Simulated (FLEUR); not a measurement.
# MnGa4: parallel and opposed starts, part 2 of 3

A self-consistent run ends on one state, which hangs on the start. Several orders of MnGa4 are started in FLEUR and their energies compared.

FLEUR MaX-R8.1; PBE; all-electron FLAPW, Dirac cores, scalar-relativistic bands.

So far, largest spin moment in the muffin-tin sphere (μB): step 2 (start 1: ferro +) 0.707.

## 3. Start 2: antiferro q=(1/2,1/2,1/2) +-

An opposed order shows whether neighbours prefer unlike signs.

This order needs a doubled cell of 10 atoms. The mesh is halved along the doubled vector, so that both cells sample the same points. The k list default-1 (kpts.xml, not shown) is a Γ-centred 4×8×8 mesh.

inp.xml

```
<?xml version="1.0" encoding="UTF-8" standalone="no"?>
<fleurInput fleurInputVersion="0.39">
   <comment>
      MnGa4
   </comment>
   <calculationSetup>
      <cutoffs Kmax="3.71" Gmax="11.1" GmaxXC="11.1" numbands="0"/>
      <scfLoop itmax="90" minDistance="0.00002" maxIterBroyd="15" imix="Anderson" alpha="0.05" precondParam="0.0" spinf="2.0" sdNocoIR="T"/>
      <coreElectrons ctail="T" frcor="F" kcrel="0" coretail_lmax="0"/>
      <xcFunctional name="pbe" relativisticCorrections="F"/>
      <magnetism jspins="2"/>
      <soc l_soc="F" theta="0.0" phi="0.0" spav="F"/>
      <expertModes spex="0" secvar="F"/>
      <geometryOptimization l_f="F" forcealpha="1.0" forcemix="BFGS" epsdisp="0.00001" epsforce="0.00001"/>
      <ldaU l_linMix="F" mixParam="0.05" spinf="1.0"/>
   </calculationSetup>
   <cell>
      <bzIntegration valenceElectrons="134.0" mode="hist" fermiSmearingEnergy="0.00183747">
         <kPointListSelection listName="default-1"/>
         <xi:include xmlns:xi="http://www.w3.org/2001/XInclude" href="kpts.xml"> </xi:include>
      </bzIntegration>
      <xi:include xmlns:xi="http://www.w3.org/2001/XInclude" href="sym.xml"> </xi:include>
      <bulkLattice scale="1.0">
         <bravaisMatrix>
            <row-1>  -10.4761291032628865    10.4761291032628865    10.4761291032628865</row-1>
            <row-2>    0.0000000000000000     0.0000000000000000    10.4761291032628865</row-2>
            <row-3>    0.0000000000000000    10.4761291032628865     0.0000000000000000</row-3>
         </bravaisMatrix>
      </bulkLattice>
   </cell>
   <atomSpecies>
      <species name="Manganese 3.501" element="Mn" atomicNumber="25">
         <mtSphere radius="2.21" gridPoints="731" logIncrement="0.017"/>
         <atomicCutoffs lmax="8" lnonsphr="6"/>
         <electronConfig flipSpins="F">
            <coreConfig>(1s1/2) (2s1/2) (2p1/2) (2p3/2)</coreConfig>
            <valenceConfig>(3s1/2) (3p1/2) (3p3/2) (4s1/2) (3d3/2) (3d5/2)</valenceConfig>
            <stateOccupation state="(3d3/2)" spinUp="1.2505" spinDown="0.7495"/>
            <stateOccupation state="(3d5/2)" spinUp="3.0" spinDown="0.0"/>
         </electronConfig>
         <energyParameters s="4" p="4" d="3" f="4"/>
         <lo type="SCLO" l="0" n="3" eDeriv="0"/>
         <lo type="SCLO" l="1" n="3" eDeriv="0"/>
      </species>
      <species name="Manganese -3.501" element="Mn" atomicNumber="25">
         <mtSphere radius="2.21" gridPoints="731" logIncrement="0.017"/>
         <atomicCutoffs lmax="8" lnonsphr="6"/>
         <electronConfig flipSpins="F">
            <coreConfig>(1s1/2) (2s1/2) (2p1/2) (2p3/2)</coreConfig>
            <valenceConfig>(3s1/2) (3p1/2) (3p3/2) (4s1/2) (3d3/2) (3d5/2)</valenceConfig>
            <stateOccupation state="(3d3/2)" spinUp="0.7495" spinDown="1.2505"/>
            <stateOccupation state="(3d5/2)" spinUp="0.0" spinDown="3.0"/>
         </electronConfig>
         <energyParameters s="4" p="4" d="3" f="4"/>
         <lo type="SCLO" l="0" n="3" eDeriv="0"/>
         <lo type="SCLO" l="1" n="3" eDeriv="0"/>
      </species>
      <species name="Gallium (Ga)" element="Ga" atomicNumber="31">
         <mtSphere radius="2.21" gridPoints="731" logIncrement="0.017"/>
         <atomicCutoffs lmax="8" lnonsphr="6"/>
         <electronConfig flipSpins="F">
            <coreConfig>(1s1/2) (2s1/2) (2p1/2) (2p3/2) (3s1/2) (3p1/2) (3p3/2)</coreConfig>
            <valenceConfig>(4s1/2) (3d3/2) (3d5/2) (4p1/2) (4p3/2)</valenceConfig>
            <stateOccupation state="(4p1/2)" spinUp="0.166667" spinDown="0.166667"/>
            <stateOccupation state="(4p3/2)" spinUp="0.333333" spinDown="0.333333"/>
         </electronConfig>
         <energyParameters s="4" p="4" d="3" f="4"/>
      </species>
   </atomSpecies>
   <atomGroups>
      <atomGroup species="Manganese 3.501">
         <relPos label="                   1">.0000000000 .0000000000 .0000000000</relPos>
         <force calculate="T" relaxXYZ="TTT"/>
      </atomGroup>
      <atomGroup species="Manganese -3.501">
         <relPos label="                   2">1.000/2.000 .0000000000 .0000000000</relPos>
         <force calculate="T" relaxXYZ="TTT"/>
      </atomGroup>
      <atomGroup species="Gallium (Ga)">
         <relPos label="                   3">-1.000/4.000 .0000000000 1.000/2.000</relPos>
         <relPos label="                   4">1.000/4.000 .0000000000 1.000/2.000</relPos>
         <relPos label="                   5">-1.000/4.000 1.000/2.000 .0000000000</relPos>
         <relPos label="                   6">1.000/4.000 1.000/2.000 .0000000000</relPos>
         <relPos label="                   9">-1.000/4.000 1.000/2.000 1.000/2.000</relPos>
         <relPos label="                  10">1.000/4.000 1.000/2.000 1.000/2.000</relPos>
         <force calculate="T" relaxXYZ="TTT"/>
      </atomGroup>
      <atomGroup species="Gallium (Ga)">
         <relPos label="                   7">1.000/4.000 .0000000000 .0000000000</relPos>
         <relPos label="                   8">-1.000/4.000 .0000000000 .0000000000</relPos>
         <force calculate="T" relaxXYZ="TTT"/>
      </atomGroup>
   </atomGroups>
   <output dos="F" band="F" slice="F">
      <bandDOS minEnergy="-.5*Htr" maxEnergy="0.5*Htr" sigma="0.015" storeEVData="T"/>
      <plotting iplot="0" polar="F">
         <plot TwoD="T" vec1="  1.0  0.0  0.0" vec2="  0.0  1.0  0.0" vec3="  0.0  0.0  1.0" zero="  0.0  0.0  0.0" file="plot"/>
      </plotting>
      <moessbauerParams electricFieldGradient="F" isomerShift="F" coreHyperfine="F" valenceHyperfine="F"/>
   </output>
</fleurInput>
```

crystal.txt

```
MnGa4
&input film=F cartesian=F /
-5.54372878000  5.54372878000  5.54372878000
0.00000000000  0.00000000000  5.54372878000
0.00000000000  5.54372878000  0.00000000000
1.8897261246
1.0 1.0 1.0

10
25 0.00000000000  0.00000000000  0.00000000000 : 3.501
25 0.50000000000  0.00000000000  0.00000000000 : -3.501
31 0.75000000000  0.00000000000  0.50000000000
31 0.25000000000  0.00000000000  0.50000000000
31 0.75000000000  0.50000000000  0.00000000000
31 0.25000000000  0.50000000000  0.00000000000
31 0.25000000000  0.00000000000  0.00000000000
31 0.75000000000  0.00000000000  0.00000000000
31 0.75000000000  0.50000000000  0.50000000000
31 0.25000000000  0.50000000000  0.50000000000

&kpt div1=4 div2=8 div3=8 gamma=T /
```

Started as:

```console
> OMP_NUM_THREADS=1 inpgen -f crystal.txt > inpgen.log  # inp.xml is then edited as shown
> OMP_NUM_THREADS=1 mpirun -n 4 fleur_MPI > fleur.log
```

Output:

```text
[banner, memory and clock lines left out]
Welcome to FLEUR        (www.flapw.de)
      MaX-Release 8.1          (www.max-centre.eu)

 ========== k-point set info ==========
 Selected k-point list: default-1
 k-point list type: mesh
 0 x 0 x 0
 Number of k points: 36

 ------------Calculation Setup---------------------------
 Number of PE/node        :            4
 Number of OMP-threads    :            1
 k-points in parallel     :            4
 pe's per k-point         :            1
 No of k-point loops      :            9
 Eigenvalue solver        :       lapack
 Number of basis functions:         1081
 Approximate size of matrices (H+S) per k-point:         0.017 GB
 Iteration:     1   Distance:      21.04902260 me/bohr^3
 Iteration:     2   Distance:      15.99002086 me/bohr^3
 Iteration:     3   Distance:      13.82921908 me/bohr^3
 Iteration:     4   Distance:      13.97263930 me/bohr^3
 Iteration:     5   Distance:       7.67861972 me/bohr^3
 Iteration:     6   Distance:       4.45530436 me/bohr^3
 Iteration:     7   Distance:       5.72346934 me/bohr^3
 Iteration:     8   Distance:       2.44696191 me/bohr^3
 Iteration:     9   Distance:       2.24244224 me/bohr^3
 Iteration:    10   Distance:       1.19065690 me/bohr^3
 Iteration:    11   Distance:       0.75526885 me/bohr^3
 Iteration:    12   Distance:       0.63148176 me/bohr^3
 Iteration:    13   Distance:       0.22920536 me/bohr^3
 Iteration:    14   Distance:       0.16028373 me/bohr^3
 Iteration:    15   Distance:       0.10028669 me/bohr^3
 Iteration:    16   Distance:       0.09875808 me/bohr^3
 Iteration:    17   Distance:       0.09606229 me/bohr^3
 Iteration:    18   Distance:       0.02167484 me/bohr^3
 Iteration:    19   Distance:       0.01523602 me/bohr^3
 Iteration:    20   Distance:       0.01174003 me/bohr^3
 Iteration:    21   Distance:       0.00716477 me/bohr^3
 Iteration:    22   Distance:       0.00810922 me/bohr^3
 Iteration:    23   Distance:       0.00198276 me/bohr^3
 Iteration:    24   Distance:       0.00207378 me/bohr^3
 Iteration:    25   Distance:       0.00096249 me/bohr^3
 Iteration:    26   Distance:       0.00016568 me/bohr^3
 Iteration:    27   Distance:       0.00008968 me/bohr^3
 Iteration:    28   Distance:       0.00001299 me/bohr^3

 ********************************************************************
 Run finished successfully
 Stop message:
   all done
 ********************************************************************

--- out.xml (last complete iteration) ---
<iteration numberForCurrentRun="   28" overallNumber="   28">
         [... left out ...]
         <bandgap value="0.0000007545" units="eV"/>
         <sumValenceSingleParticleEnergies value="-46.1275476868" units="Htr"/>
         <FermiEnergy value="0.2762969555" units="Htr"/>
         <valenceDensity>
            <mtCharges spin="1">
               <mtCharge atomType="1" total="7.4405409" s="1.1441780" p="3.1612773" d="3.1280423" f="0.0054110"/>
               <mtCharge atomType="2" total="6.2924650" s="1.1320257" p="3.1468076" d="2.0063799" f="0.0055447"/>
               <mtCharge atomType="3" total="5.6596942" s="0.4065542" p="0.3085758" d="4.9384257" f="0.0049311"/>
               <mtCharge atomType="4" total="5.6596942" s="0.4065542" p="0.3085758" d="4.9384257" f="0.0049311"/>
            </mtCharges>
            <mtCharges spin="2">
               <mtCharge atomType="1" total="6.2924648" s="1.1320256" p="3.1468075" d="2.0063797" f="0.0055447"/>
               <mtCharge atomType="2" total="7.4405409" s="1.1441781" p="3.1612773" d="3.1280422" f="0.0054110"/>
               <mtCharge atomType="3" total="5.6596942" s="0.4065541" p="0.3085758" d="4.9384257" f="0.0049311"/>
               <mtCharge atomType="4" total="5.6596942" s="0.4065542" p="0.3085758" d="4.9384257" f="0.0049311"/>
            </mtCharges>
            <spinDependentCharge spin="1" total="67.0000001" interstitial="7.9894408" mtSpheres="59.0105593"/>
            <spinDependentCharge spin="2" total="66.9999999" interstitial="7.9894408" mtSpheres="59.0105592"/>
            <totalCharge value="134.0000000000"/>
         </valenceDensity>
         [... left out ...]
         <magneticMomentsInMTSpheres units="muBohr">
            <globalMagMoment atomType="1" vec="0.00000   0.00000   1.14808"/>
            <localMagMoment atomType="1" vec="0.00000   0.00000   1.14808"/>
            <globalMagMoment atomType="2" vec="0.00000   0.00000  -1.14808"/>
            <localMagMoment atomType="2" vec="0.00000   0.00000  -1.14808"/>
            <globalMagMoment atomType="3" vec="0.00000   0.00000   0.00000"/>
            <localMagMoment atomType="3" vec="0.00000   0.00000   0.00000"/>
            <globalMagMoment atomType="4" vec="0.00000   0.00000   0.00000"/>
            <localMagMoment atomType="4" vec="0.00000   0.00000   0.00000"/>
         </magneticMomentsInMTSpheres>
         [... left out ...]
         <totalEnergy value="   -17870.3197194747" units="Htr">
            <sumOfEigenvalues value="   -10262.0202432388">
               <coreElectrons value="-10215.8926955520"/>
               <valenceElectrons value="-46.1275476868"/>
            </sumOfEigenvalues>
            <densityCoulombPotentialIntegral value="-27546.4111870330"/>
            <densityEffectivePotentialIntegral value="-28469.6462104445"/>
            <chargeDenXCDenIntegral value="-710.2067668313"/>
            <FockExchangeEnergyValence value="0.0000000000"/>
            <FockExchangeEnergyCore value="0.0000000000"/>
         [... left out ...]
            <tkbTimesEntropy value="0.0005455532"/>
            <freeEnergy value="-17870.3202650279"/>
            <extrapolationTo0K value="-17870.3199922513"/>
         </totalEnergy>
         <densityConvergence units="me/bohr^3">
            <chargeDensity spin="1" distance="0.0000064010"/>
            <chargeDensity spin="2" distance="0.0000073540"/>
            <overallChargeDensity distance="0.0000046211"/>
            <spinDensity distance="0.0000129905"/>
         </densityConvergence>
      </iteration>
```

It took 3.9 min on 4 MPI ranks of AMD EPYC 9R14 (Zen 4), shared host; peak memory 0.6 GiB; 15 min of CPU time.

Spin moment in the muffin-tin sphere by atom:

```csv
atom,spin moment in the muffin-tin sphere (μB)
Mn1,1.15
Mn2,-1.15
Ga3,0.00
Ga4,0.00
Ga5,0.00
Ga6,0.00
Ga7,0.00
Ga8,0.00
Ga9,0.00
Ga10,0.00
```

Read from the output:

* free energy: -486276.1871 eV
* program's band gap on this mesh (in a metal only a level spacing): 7.55e-7 eV
* magnetization: 0 μB
* final state: antiferromagnetic

It lies 41.2 meV a seeded atom under the first start, and its largest moment is 1.15 μB against 0.707 μB.

## 4. Start 3: antiferro q=(0,0,1/2) +-

An opposed order shows whether neighbours prefer unlike signs.

The cell is doubled to 10 atoms to hold this order. The mesh is halved along the doubled vector, so that both cells sample the same points. The k list default-1 (kpts.xml, not shown) is a Γ-centred 8×8×4 mesh.

Edit inp.xml of step 3 so:

```diff
@@ -24,5 +24,5 @@
          <bravaisMatrix>
-            <row-1>  -10.4761291032628865    10.4761291032628865    10.4761291032628865</row-1>
-            <row-2>    0.0000000000000000     0.0000000000000000    10.4761291032628865</row-2>
-            <row-3>    0.0000000000000000    10.4761291032628865     0.0000000000000000</row-3>
+            <row-1>   -5.2380645516314432     5.2380645516314432     5.2380645516314432</row-1>
+            <row-2>    5.2380645516314432    -5.2380645516314432     5.2380645516314432</row-2>
+            <row-3>   10.4761291032628865    10.4761291032628865   -10.4761291032628865</row-3>
          </bravaisMatrix>
@@ -75,3 +75,3 @@
       <atomGroup species="Manganese -3.501">
-         <relPos label="                   2">1.000/2.000 .0000000000 .0000000000</relPos>
+         <relPos label="                   2">.0000000000 .0000000000 1.000/2.000</relPos>
          <force calculate="T" relaxXYZ="TTT"/>
@@ -79,8 +79,4 @@
       <atomGroup species="Gallium (Ga)">
-         <relPos label="                   3">-1.000/4.000 .0000000000 1.000/2.000</relPos>
-         <relPos label="                   4">1.000/4.000 .0000000000 1.000/2.000</relPos>
-         <relPos label="                   5">-1.000/4.000 1.000/2.000 .0000000000</relPos>
-         <relPos label="                   6">1.000/4.000 1.000/2.000 .0000000000</relPos>
-         <relPos label="                   9">-1.000/4.000 1.000/2.000 1.000/2.000</relPos>
-         <relPos label="                  10">1.000/4.000 1.000/2.000 1.000/2.000</relPos>
+         <relPos label="                   3">.0000000000 .0000000000 1.000/4.000</relPos>
+         <relPos label="                   4">.0000000000 .0000000000 -1.000/4.000</relPos>
          <force calculate="T" relaxXYZ="TTT"/>
@@ -88,4 +84,14 @@
       <atomGroup species="Gallium (Ga)">
-         <relPos label="                   7">1.000/4.000 .0000000000 .0000000000</relPos>
-         <relPos label="                   8">-1.000/4.000 .0000000000 .0000000000</relPos>
+         <relPos label="                   5">.0000000000 1.000/2.000 .0000000000</relPos>
+         <relPos label="                   7">1.000/2.000 .0000000000 .0000000000</relPos>
+         <force calculate="T" relaxXYZ="TTT"/>
+      </atomGroup>
+      <atomGroup species="Gallium (Ga)">
+         <relPos label="                   6">.0000000000 1.000/2.000 1.000/2.000</relPos>
+         <relPos label="                   8">1.000/2.000 .0000000000 1.000/2.000</relPos>
+         <force calculate="T" relaxXYZ="TTT"/>
+      </atomGroup>
+      <atomGroup species="Gallium (Ga)">
+         <relPos label="                   9">1.000/2.000 1.000/2.000 1.000/4.000</relPos>
+         <relPos label="                  10">1.000/2.000 1.000/2.000 -1.000/4.000</relPos>
          <force calculate="T" relaxXYZ="TTT"/>
```

crystal.txt

```
MnGa4
&input film=F cartesian=F /
-2.77186439000  2.77186439000  2.77186439000
2.77186439000  -2.77186439000  2.77186439000
5.54372878000  5.54372878000  -5.54372878000
1.8897261246
1.0 1.0 1.0

10
25 0.00000000000  0.00000000000  0.00000000000 : 3.501
25 0.00000000000  0.00000000000  0.50000000000 : -3.501
31 0.00000000000  0.00000000000  0.25000000000
31 0.00000000000  0.00000000000  0.75000000000
31 0.00000000000  0.50000000000  0.00000000000
31 0.00000000000  0.50000000000  0.50000000000
31 0.50000000000  0.00000000000  0.00000000000
31 0.50000000000  0.00000000000  0.50000000000
31 0.50000000000  0.50000000000  0.25000000000
31 0.50000000000  0.50000000000  0.75000000000

&kpt div1=8 div2=8 div3=4 gamma=T /
```

Output:

```text
[banner, memory and clock lines left out]
Welcome to FLEUR        (www.flapw.de)
      MaX-Release 8.1          (www.max-centre.eu)

 ========== k-point set info ==========
 Selected k-point list: default-1
 k-point list type: mesh
 0 x 0 x 0
 Number of k points: 80

 [... set-up left out ...]
 Iteration:     1   Distance:      21.92873190 me/bohr^3
 Iteration:     2   Distance:      16.48966120 me/bohr^3
 Iteration:     3   Distance:      14.51924749 me/bohr^3
 Iteration:     4   Distance:      15.81120192 me/bohr^3
 Iteration:     5   Distance:       8.10928041 me/bohr^3
[...]
<sumOfEigenvalues value="   -10261.9788490906">
               <coreElectrons value="-10215.9021934446"/>
               <valenceElectrons value="-46.0766556460"/>
            </sumOfEigenvalues>
         [... left out ...]
            <freeEnergy value="-17870.3149502354"/>
            <extrapolationTo0K value="-17870.3139157926"/>
         </totalEnergy>
         <densityConvergence units="me/bohr^3">
            <chargeDensity spin="1" distance="0.0000127221"/>
            <chargeDensity spin="2" distance="0.0000102398"/>
            <overallChargeDensity distance="0.0000125655"/>
            <spinDensity distance="0.0000193784"/>
         </densityConvergence>
      </iteration>
```

The job ended after 20 min (4 MPI ranks; peak memory 0.81 GiB).

Spin moment in the muffin-tin sphere by atom:

```csv
atom,spin moment in the muffin-tin sphere (μB)
Mn1,0.480
Mn2,-0.480
Ga3,0.000
Ga4,0.000
Ga5,-0.012
Ga6,0.012
Ga7,-0.012
Ga8,0.012
Ga9,0.000
Ga10,0.000
```

Numbers from this step:

```yaml
free_energy: -486276.0424 eV
program_s_band_gap_on_this_mesh_in_a_metal_only_a_level_spacing: 0.003614 eV
magnetization: 0 μB
final_state: antiferromagnetic
```

It lies 31.1 meV a seeded atom over the first start, and its largest moment is 0.481 μB against 0.707 μB.

(Continued in part 3 of 3.)

[Logs and program files are shortened in this print: banners, set-up blocks, solver, clock and traceback lines can be left out without a mark of their own.]

[Logs are printed without paths, hosts, clocks, repeated set-up lines and the standing remarks that a program may print on its own settings, such as how far it seeks lower states.]

[Hosts, paths, dates, database ids (printed as entryN), source tags and the programs' standing remarks are cut or masked in the printed files.]

[Where a cell is said to come from a database of computed structures, the database is the Materials Project.]
